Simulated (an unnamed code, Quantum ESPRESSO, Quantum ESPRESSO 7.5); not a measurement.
**Work-function anisotropy of Fe**

Aim: the work function of the low-index faces of Fe, their order, and how far the functional matters.

Main program and level: Quantum ESPRESSO 7.5; plane-wave DFT, PBE, GBRV ultrasoft pseudopotentials (geometry and cross-check by the unnamed code with PAW datasets; geometry under PBE).

Experimental background.

For Fe (clean single-crystal faces), “Anisotropic work function of elemental crystals” (2019, arxiv:1902.07811) quotes earlier work: work function of (110) (clean (110) face) 5.12 eV; work function of (100) (clean (100) face) 4.75 eV; work function of (111) (clean (111) face) 4.81 eV.

Most raw output is cut from this account.

## 1. Set-up

The cell holds 7 atoms: 7 Fe. Its edges and angles: a = 2.485 Å, b = 2.485 Å, c = 28.176 Å, α = 90.0°, β = 90.0°, γ = 70.5°. It derives from Fe. Vacuum lies along c.

## 2. Geometry from the unnamed code of (110)

A relaxation in the unnamed code fixes the structure of this slab for the runs on it.

Contents of input.yaml:

```yaml
crystal:
  lattice:
    - [2.029396462, -1.435, 0.0]
    - [2.029396462, 1.435, 0.0]
    - [0.0, 0.0, 28.176378772]
  atoms:
    - { symbol: Fe, position: [0.0, 0.0, 0.2839257686], spin: 2.5 }
    - { symbol: Fe, position: [0.5, 0.5, 0.3559505124], spin: 2.5 }
    - { symbol: Fe, position: [0.0, 0.0, 0.4279752562], spin: 2.5 }
    - { symbol: Fe, position: [0.5, 0.5, 0.5], spin: 2.5 }
    - { symbol: Fe, position: [0.0, 0.0, 0.5720247438], spin: 2.5 }
    - { symbol: Fe, position: [0.5, 0.5, 0.6440494876], spin: 2.5 }
    - { symbol: Fe, position: [0.0, 0.0, 0.7160742314], spin: 2.5 }
magnetization:
  spin_polarized: true
kpoints:
  mp_grid: { grid: [12, 12, 1] }
hamiltonian:
  xc: pbe
scf:
  occupations: { method: fermi_dirac, width: 0.1 }
  convergence: { dr2_threshold: 1.0e-08 }
efield:
  axis: 3
  dipole_correction: true
  ramp_position: 0.97
  ramp_width: 0.04
relax:
  f_tol: 0.01
  constraints: [{ sites: [2, 3, 4] }]
output:
  write_potential: true
  write_density: true
  volumetric_format: npy
```

Launch:

```bash
$ dft run input.yaml --threads 4 --pin off --max-ram 16384MiB --backend cpu --events-out ev --progress --plain --runs-dir out
```

Wall time 2.1 min (4 threads of Arm Neoverse V2, shared host); peak memory 1.1 GiB.

Relaxation path:

| step | energy less that of the first step (eV) | largest force component (eV/Å) |
| --- | --- | --- |
| 1 | 0.0000 | 0.2631 |
| 2 | -0.0162 | 0.1485 |
| 3 | -0.0230 | 0.0029 |

The atoms that moved most (Å):

| atom | dx | dy | dz | length |
| --- | --- | --- | --- | --- |
| Fe7 | 0.000 | 0.000 | -0.097 | 0.097 |
| Fe1 | 0.000 | 0.000 | 0.097 | 0.097 |
| Fe6 | 0.000 | 0.000 | -0.038 | 0.038 |
| Fe2 | 0.000 | 0.000 | 0.038 | 0.038 |

The relaxation lowers the energy by 3 meV an atom. Held were the atoms numbered 3, 4 and 5; the forces quoted are those on the free ones.

Numbers from this step:

```
free energy                     : -31361.6819 eV
energy at zero smearing         : -31361.5590 eV
smearing term TS                : 0.2458 eV
Fermi energy                    : 6.669 eV
magnetization                   : 16.53 μB
absolute magnetization          : 17.32 μB
site moments                    : 2.595, 2.321, 2.276, 2.295, 2.276, 2.321, 2.595 μB
symmetry operations             : 4
work function of the upper face : 4.723 eV
work function of the lower face : 4.723 eV
dipole along the normal         : 6.04e-6 e·Å
```

## 3. Self-consistent run of (110), PBE

Both faces of the slab are alike, so a plain periodic cell serves and symmetry is kept.

Level of this step: plane-wave DFT, PBE, GBRV ultrasoft pseudopotentials (Quantum ESPRESSO 7.5).

Contents of 110.pbe.in:

```
&control
  prefix = '110.pbe'
  outdir = './out'
  pseudo_dir = './pseudo'
  calculation = 'scf'
  tprnfor = .true.
/
&system
  ibrav = 0
  nat = 7
  ntyp = 1
  ecutwfc = 40
  ecutrho = 200
  occupations = 'smearing'
  smearing = 'mv'
  degauss = 0.02
  nspin = 2
  starting_magnetization(1) = 0.42
/
&electrons
  conv_thr = 1e-07
  mixing_beta = 0.4
  electron_maxstep = 120
  mixing_mode = 'local-TF'
/
ATOMIC_SPECIES
  Fe  55.8450  fe_pbe_v1.5.uspp.F.UPF
CELL_PARAMETERS angstrom
  2.02939646200000 -1.43500000000000 0.00000000000000
  2.02939646200000 1.43500000000000 0.00000000000000
  0.00000000000000 0.00000000000000 28.17637877200000
ATOMIC_POSITIONS crystal
  Fe  0.000000000000 0.000000000000 0.287385427673
  Fe  0.500000000000 0.500000000000 0.357299332315
  Fe  0.000000000000 0.000000000000 0.427975256200
  Fe  0.500000000000 0.500000000000 0.500000000000
  Fe  0.000000000000 0.000000000000 0.572024743800
  Fe  0.500000000000 0.500000000000 0.642700601763
  Fe  0.000000000000 0.000000000000 0.712614468973
K_POINTS automatic
  12 12 1 0 0 0
```

Launch:

```bash
$ OMP_NUM_THREADS=1 mpirun -n 4 pw.x -nk 4 -in 110.pbe.in > 110.pbe.out
```

Read from the output:

- free energy: -23841.1437 eV
- Fermi energy: 6.498 eV
- magnetization: 16.79 μB
- absolute magnetization: 17.67 μB
- site moments: 2.656, 2.380, 2.312, 2.311, 2.312, 2.380, 2.656 μB

## 4. Potential by pp.x of (110)

plot_num = 11 writes the bare and Hartree potential. It leaves out exchange and correlation, which fade slowly, so it flattens close to the surface.

Contents of 110.pbe.pot.in:

```
&inputpp
  prefix = '110.pbe'
  outdir = './out'
  filplot = '110.pbe.pot.dat'
  plot_num = 11
/
```

Launch:

```bash
$ OMP_NUM_THREADS=1 mpirun -n 4 pp.x -in 110.pbe.pot.in > 110.pbe.pot.out
```

Numbers from this step:

- work function of the upper face: 4.744 eV
- slope of the potential above: 3.21e-4 eV/Å
- upper vacuum line continued to the top atoms, over the Fermi level: 4.742 eV
- work function of the lower face: 4.744 eV
- slope of the potential below: -3.53e-4 eV/Å
- lower vacuum line continued to the bottom atoms, over the Fermi level: 4.742 eV

The potential energy, planar mean oscillates, so the rows of the table below give means over windows of 2 Å about each position, cut where the curve ends. Its maxima inside the range that stand out by 2 % of the span (Å: eV): 9.0: -1.41, 11.0: -1.10, 13.0: -0.749, 15.1: -0.750, 17.1: -1.10, 19.1: -1.41. Its minima: 8.1: -24.6, 10.1: -24.4, 12.1: -24.3, 14.1: -24.4, 16.1: -24.3, 18.1: -24.4, 20.1: -24.6.

Electrostatic potential energy of an electron; zero at the Fermi level. Potential energy, planar mean against z; means over each step:

| z (Å) | potential energy, planar mean (eV) |
| --- | --- |
| 1.00 | 4.74 |
| 3.00 | 4.74 |
| 5.00 | 4.68 |
| 7.00 | -2.59 |
| 9.00 | -11.7 |
| 11.00 | -11.4 |
| 13.00 | -10.8 |
| 15.00 | -10.8 |
| 17.00 | -11.4 |
| 19.00 | -11.7 |
| 21.00 | -5.09 |
| 23.00 | 4.65 |
| 25.00 | 4.74 |
| 27.00 | 4.74 |

## 5. Ground state of (110), LDA

The same atoms under a second functional.

Level of this step: plane-wave DFT, LDA, GBRV ultrasoft pseudopotentials (Quantum ESPRESSO 7.5).

110.lda.in is the input of step 3 with these lines changed:

```diff
@@ -1,3 +1,3 @@
 &control
-  prefix = '110.pbe'
+  prefix = '110.lda'
   outdir = './out'
@@ -26,3 +26,3 @@
 ATOMIC_SPECIES
-  Fe  55.8450  fe_pbe_v1.5.uspp.F.UPF
+  Fe  55.8450  fe_lda_v1.5.uspp.F.UPF
 CELL_PARAMETERS angstrom
```

Launch:

```bash
$ OMP_NUM_THREADS=1 mpirun -n 4 pw.x -nk 4 -in 110.lda.in > 110.lda.out
```

Numbers from this step:

```
free energy            : -23836.4763 eV
Fermi energy           : 6.134 eV
magnetization          : 16.42 μB
absolute magnetization : 16.9 μB
site moments           : 2.551, 2.293, 2.233, 2.244, 2.233, 2.293, 2.551 μB
```

## 6. Electrostatic potential of (110)

Contents of 110.lda.pot.in:

```
&inputpp
  prefix = '110.lda'
  outdir = './out'
  filplot = '110.lda.pot.dat'
  plot_num = 11
/
```

Launch:

```bash
$ OMP_NUM_THREADS=1 mpirun -n 4 pp.x -in 110.lda.pot.in > 110.lda.pot.out
```

Read from the output:

| Property | Result |
| --- | --- |
| work function of the upper face | 5.068 eV |
| slope of the potential above | 1.83e-4 eV/Å |
| upper vacuum line continued to the top atoms, over the Fermi level | 5.067 eV |
| work function of the lower face | 5.067 eV |
| slope of the potential below | -2.56e-4 eV/Å |
| lower vacuum line continued to the bottom atoms, over the Fermi level | 5.066 eV |

On (110) the work function under LDA lies +0.32 eV from PBE's.

## 7. Geometry from the unnamed code of (100)

Level of this step: plane-wave DFT, PBE, unnamed-code PAW (unnamed code).

System of this step: Fe(100), 5 layers. The cell holds 5 atoms: 5 Fe. Cell: a = 2.870 Å, b = 2.870 Å, c = 21.740 Å, α = 90.0°, β = 90.0°, γ = 90.0°. It derives from Fe. Vacuum lies along c.

input.yaml, the sections that differ from step 2:

```yaml
crystal:
  lattice:
    - [2.87, 0.0, 0.0]
    - [0.0, 2.87, 0.0]
    - [0.0, 0.0, 21.74]
  atoms:
    - { symbol: Fe, position: [0.0, 0.0, 0.3679852806], spin: 2.5 }
    - { symbol: Fe, position: [0.5, 0.5, 0.4339926403], spin: 2.5 }
    - { symbol: Fe, position: [0.0, 0.0, 0.5], spin: 2.5 }
    - { symbol: Fe, position: [0.5, 0.5, 0.5660073597], spin: 2.5 }
    - { symbol: Fe, position: [0.0, 0.0, 0.6320147194], spin: 2.5 }
kpoints:
  mp_grid: { grid: [10, 10, 1] }
relax:
  f_tol: 0.01
  constraints: [{ sites: [2] }]
# magnetization, hamiltonian, scf, efield, output: as in step 2
```

Launch:

```bash
$ dft run input.yaml --threads 4 --pin off --max-ram 16384MiB --backend cpu --events-out ev --progress --plain --runs-dir out
```

Wall time 57 s (4 threads); peak memory 0.69 GiB; 3.6 min of CPU time.

Step by step:

| step | energy less that of the first step (eV) | largest force component (eV/Å) |
| --- | --- | --- |
| 1 | 0.0000 | 0.4526 |
| 2 | -0.0294 | 0.2533 |
| 3 | -0.0414 | 0.0227 |
| 4 | -0.0415 | 0.0003 |

Forces are held to the 8 operations that the run works with; a distortion that breaks them can't arise in this run.

The atoms that moved most (Å):

| atom | dx | dy | dz | length |
| --- | --- | --- | --- | --- |
| Fe1 | 0.000 | 0.000 | 0.088 | 0.088 |
| Fe5 | 0.000 | 0.000 | -0.088 | 0.088 |

The relaxed structure:

```cif
data_structure
_symmetry_space_group_name_H-M 'P 1'
_symmetry_Int_Tables_number 1
_cell_length_a 2.8700
_cell_length_b 2.8700
_cell_length_c 21.7400
_cell_angle_alpha 90.000
_cell_angle_beta 90.000
_cell_angle_gamma 90.000
_cell_volume 179.07
loop_
_atom_site_label
_atom_site_type_symbol
_atom_site_fract_x
_atom_site_fract_y
_atom_site_fract_z
_atom_site_occupancy
Fe1 Fe 0.00000 0.00000 0.37204 1
Fe2 Fe 0.50000 0.50000 0.43401 1
Fe3 Fe 0.00000 0.00000 0.50000 1
Fe4 Fe 0.50000 0.50000 0.56599 1
Fe5 Fe 0.00000 0.00000 0.62796 1
```

The relaxation lowers the energy by 8 meV an atom. Held were the atoms numbered 3; the forces quoted are those on the free ones.

This step gave:

* free energy: -22399.9218 eV
* energy at zero smearing: -22399.8321 eV
* smearing term TS: 0.1793 eV
* Fermi energy: 3.434 eV
* magnetization: 13.17 μB
* absolute magnetization: 13.71 μB
* site moments: 2.923, 2.313, 2.532, 2.313, 2.923 μB
* symmetry operations: 8
* work function of the upper face: 3.852 eV
* work function of the lower face: 3.852 eV
* dipole along the normal: 4.12e-7 e·Å

## 8. Self-consistent run of (100), PBE

Level of this step: plane-wave DFT, PBE, GBRV ultrasoft pseudopotentials (Quantum ESPRESSO 7.5).

Contents of 100.pbe.in:

```
&control
  prefix = '100.pbe'
  outdir = './out'
  pseudo_dir = './pseudo'
  calculation = 'scf'
  tprnfor = .true.
/
&system
  ibrav = 0
  nat = 5
  ntyp = 1
  ecutwfc = 40
  ecutrho = 200
  occupations = 'smearing'
  smearing = 'mv'
  degauss = 0.02
  nspin = 2
  starting_magnetization(1) = 0.42
/
&electrons
  conv_thr = 1e-07
  mixing_beta = 0.4
  electron_maxstep = 120
  mixing_mode = 'local-TF'
/
ATOMIC_SPECIES
  Fe  55.8450  fe_pbe_v1.5.uspp.F.UPF
CELL_PARAMETERS angstrom
  2.87000000000000 0.00000000000000 0.00000000000000
  0.00000000000000 2.87000000000000 0.00000000000000
  0.00000000000000 0.00000000000000 21.74000000000000
ATOMIC_POSITIONS crystal
  Fe  0.000000000000 0.000000000000 0.372043370179
  Fe  0.500000000000 0.500000000000 0.434014825566
  Fe  0.000000000000 0.000000000000 0.500000000000
  Fe  0.500000000000 0.500000000000 0.565985187776
  Fe  -0.000000000000 0.000000000000 0.627956650436
K_POINTS automatic
  10 10 1 0 0 0
```

Launch:

```bash
$ OMP_NUM_THREADS=1 mpirun -n 4 pw.x -nk 4 -in 100.pbe.in > 100.pbe.out
```

Numbers from this step:

```
free energy            : -17028.2131 eV
Fermi energy           : 3.349 eV
magnetization          : 13.52 μB
absolute magnetization : 14.1 μB
site moments           : 2.970, 2.412, 2.620, 2.412, 2.970 μB
```

## 9. Potential by pp.x of (100)

Contents of 100.pbe.pot.in:

```
&inputpp
  prefix = '100.pbe'
  outdir = './out'
  filplot = '100.pbe.pot.dat'
  plot_num = 11
/
```

Launch:

```bash
$ OMP_NUM_THREADS=1 mpirun -n 4 pp.x -in 100.pbe.pot.in > 100.pbe.pot.out
```

Read from the output:

- work function of the upper face: 3.850 eV
- slope of the potential above: 3.75e-4 eV/Å
- upper vacuum line continued to the top atoms, over the Fermi level: 3.848 eV
- work function of the lower face: 3.850 eV
- slope of the potential below: -2.58e-4 eV/Å
- lower vacuum line continued to the bottom atoms, over the Fermi level: 3.848 eV

The potential energy, planar mean oscillates, so the rows of the table below give means over windows of 1.47 Å about each position, cut where the curve ends. Its maxima inside the range that stand out by 2 % of the span (Å: eV): 8.7: -7.20, 10.2: -5.63, 11.5: -5.63, 13.0: -7.20. Its minima: 8.2: -16.9, 9.4: -16.9, 10.9: -16.9, 12.3: -16.9, 13.6: -16.9.

Electrostatic potential energy of an electron; zero at the Fermi level. Table of potential energy, planar mean by z; means over each step:

| z (Å) | potential energy, planar mean (eV) |
| --- | --- |
| 0.73 | 3.85 |
| 2.21 | 3.85 |
| 3.68 | 3.85 |
| 5.15 | 3.80 |
| 6.62 | 2.34 |
| 8.09 | -10.9 |
| 9.55 | -11.3 |
| 11.03 | -11.1 |
| 12.50 | -11.7 |
| 13.97 | -9.13 |
| 15.44 | 3.12 |
| 16.91 | 3.83 |
| 18.38 | 3.85 |
| 19.85 | 3.85 |
| 21.32 | 3.85 |

## 10. SCF with pw.x of (100), LDA

Level of this step: plane-wave DFT, LDA, GBRV ultrasoft pseudopotentials (Quantum ESPRESSO 7.5).

100.lda.in is the input of step 8 with these lines changed:

```diff
@@ -1,3 +1,3 @@
 &control
-  prefix = '100.pbe'
+  prefix = '100.lda'
   outdir = './out'
@@ -26,3 +26,3 @@
 ATOMIC_SPECIES
-  Fe  55.8450  fe_pbe_v1.5.uspp.F.UPF
+  Fe  55.8450  fe_lda_v1.5.uspp.F.UPF
 CELL_PARAMETERS angstrom
```

Launch:

```bash
$ OMP_NUM_THREADS=1 mpirun -n 4 pw.x -nk 4 -in 100.lda.in > 100.lda.out
```

Read from the output:

- free energy: -17024.4289 eV
- Fermi energy: 2.952 eV
- magnetization: 13.26 μB
- absolute magnetization: 13.56 μB
- site moments: 2.903, 2.324, 2.508, 2.324, 2.903 μB

## 11. Potential by pp.x of (100)

Contents of 100.lda.pot.in:

```
&inputpp
  prefix = '100.lda'
  outdir = './out'
  filplot = '100.lda.pot.dat'
  plot_num = 11
/
```

Launch:

```bash
$ OMP_NUM_THREADS=1 mpirun -n 4 pp.x -in 100.lda.pot.in > 100.lda.pot.out
```

Read from the output:

* work function of the upper face: 4.221 eV
* slope of the potential above: 2.52e-4 eV/Å
* upper vacuum line continued to the top atoms, over the Fermi level: 4.219 eV
* work function of the lower face: 4.221 eV
* slope of the potential below: -1.62e-4 eV/Å
* lower vacuum line continued to the bottom atoms, over the Fermi level: 4.220 eV

On (100) the work function under LDA lies +0.37 eV from PBE's.

## 12. Relaxation with the unnamed code of (111)

Level of this step: plane-wave DFT, PBE, unnamed-code PAW (unnamed code).

System of this step: Fe(111), 9 layers. The cell holds 9 atoms: 9 Fe. Cell: a = 4.059 Å, b = 4.059 Å, c = 22.628 Å, α = 90.0°, β = 90.0°, γ = 60.0°. It derives from Fe. Vacuum lies along c.

input.yaml, the sections that differ from step 7:

```yaml
crystal:
  lattice:
    - [4.058792924, 0.0, 0.0]
    - [2.029396462, 3.5150177809, 0.0]
    - [0.0, 0.0, 22.6279810903]
  atoms:
    - { symbol: Fe, position: [0.3333333333, 0.3333333333, 0.3535445769], spin: 2.5 }
    - { symbol: Fe, position: [0.6666666667, 0.6666666667, 0.3901584327], spin: 2.5 }
    - { symbol: Fe, position: [0.0, 0.0, 0.4267722884], spin: 2.5 }
    - { symbol: Fe, position: [0.3333333333, 0.3333333333, 0.4633861442], spin: 2.5 }
    - { symbol: Fe, position: [0.6666666667, 0.6666666667, 0.5], spin: 2.5 }
    - { symbol: Fe, position: [0.0, 0.0, 0.5366138558], spin: 2.5 }
    - { symbol: Fe, position: [0.3333333333, 0.3333333333, 0.5732277116], spin: 2.5 }
    - { symbol: Fe, position: [0.6666666667, 0.6666666667, 0.6098415673], spin: 2.5 }
    - { symbol: Fe, position: [0.0, 0.0, 0.6464554231], spin: 2.5 }
kpoints:
  mp_grid: { grid: [12, 12, 1] }
relax:
  f_tol: 0.01
  constraints: [{ sites: [2, 3, 4, 5, 6] }]
# magnetization, hamiltonian, scf, efield, output: as in step 7
```

Launch:

```bash
$ dft run input.yaml --threads 4 --pin off --max-ram 16384MiB --backend cpu --events-out ev --progress --plain --runs-dir out
```

Elapsed: 4.2 min, on 4 threads; peak memory 1.5 GiB; 16 min of CPU time.

The steps of the relaxation:

| step | energy less that of the first step (eV) | largest force component (eV/Å) |
| --- | --- | --- |
| 1 | 0.0000 | 0.8588 |
| 2 | -0.1657 | 0.4726 |
| 3 | -0.2189 | 0.1392 |
| 4 | -0.2215 | 0.0567 |
| 5 | -0.2219 | 0.0010 |

The atoms that moved most (Å):

| atom | dx | dy | dz | length |
| --- | --- | --- | --- | --- |
| Fe1 | 0.000 | 0.000 | 0.178 | 0.178 |
| Fe9 | 0.000 | 0.000 | -0.178 | 0.178 |
| Fe2 | 0.000 | 0.000 | 0.107 | 0.107 |
| Fe8 | 0.000 | 0.000 | -0.107 | 0.107 |

Final coordinates:

```cif
data_structure
_symmetry_space_group_name_H-M 'P 1'
_symmetry_Int_Tables_number 1
_cell_length_a 4.0588
_cell_length_b 4.0588
_cell_length_c 22.6280
_cell_angle_alpha 90.000
_cell_angle_beta 90.000
_cell_angle_gamma 60.000
_cell_volume 322.83
loop_
_atom_site_label
_atom_site_type_symbol
_atom_site_fract_x
_atom_site_fract_y
_atom_site_fract_z
_atom_site_occupancy
Fe1 Fe 0.33333 0.33333 0.36142 1
Fe2 Fe 0.66667 0.66667 0.39491 1
Fe3 Fe 0.00000 0.00000 0.42677 1
Fe4 Fe 0.33333 0.33333 0.46339 1
Fe5 Fe 0.66667 0.66667 0.50000 1
Fe6 Fe 0.00000 0.00000 0.53661 1
Fe7 Fe 0.33333 0.33333 0.57323 1
Fe8 Fe 0.66667 0.66667 0.60509 1
Fe9 Fe 0.00000 0.00000 0.63858 1
```

The relaxation lowers the energy by 25 meV an atom. Held were the atoms numbered 3, 4, 5, 6 and 7; the forces quoted are those on the free ones.

This step gave:

```
free energy                     : -40319.6410 eV
energy at zero smearing         : -40319.4708 eV
smearing term TS                : 0.3403 eV
Fermi energy                    : 3.305 eV
magnetization                   : 22.76 μB
absolute magnetization          : 23.70 μB
symmetry operations             : 6
work function of the upper face : 3.915 eV
work function of the lower face : 3.915 eV
dipole along the normal         : 1.59e-5 e·Å
```

(Continued in part 2 of 2.)

[Logs are printed without paths, hosts, clocks, repeated set-up lines and the standing remarks that a program may print on its own settings, such as how far it seeks lower states.]

[Hosts, paths, dates, database ids (printed as entryN), source tags and the programs' standing remarks are cut or masked in the printed files.]

[Maps of the electrostatic potential energy from the unnamed code leave out the sawtooth potential of an applied field or a dipole correction, so their vacuum need not be flat; planar profiles and work functions include it.]
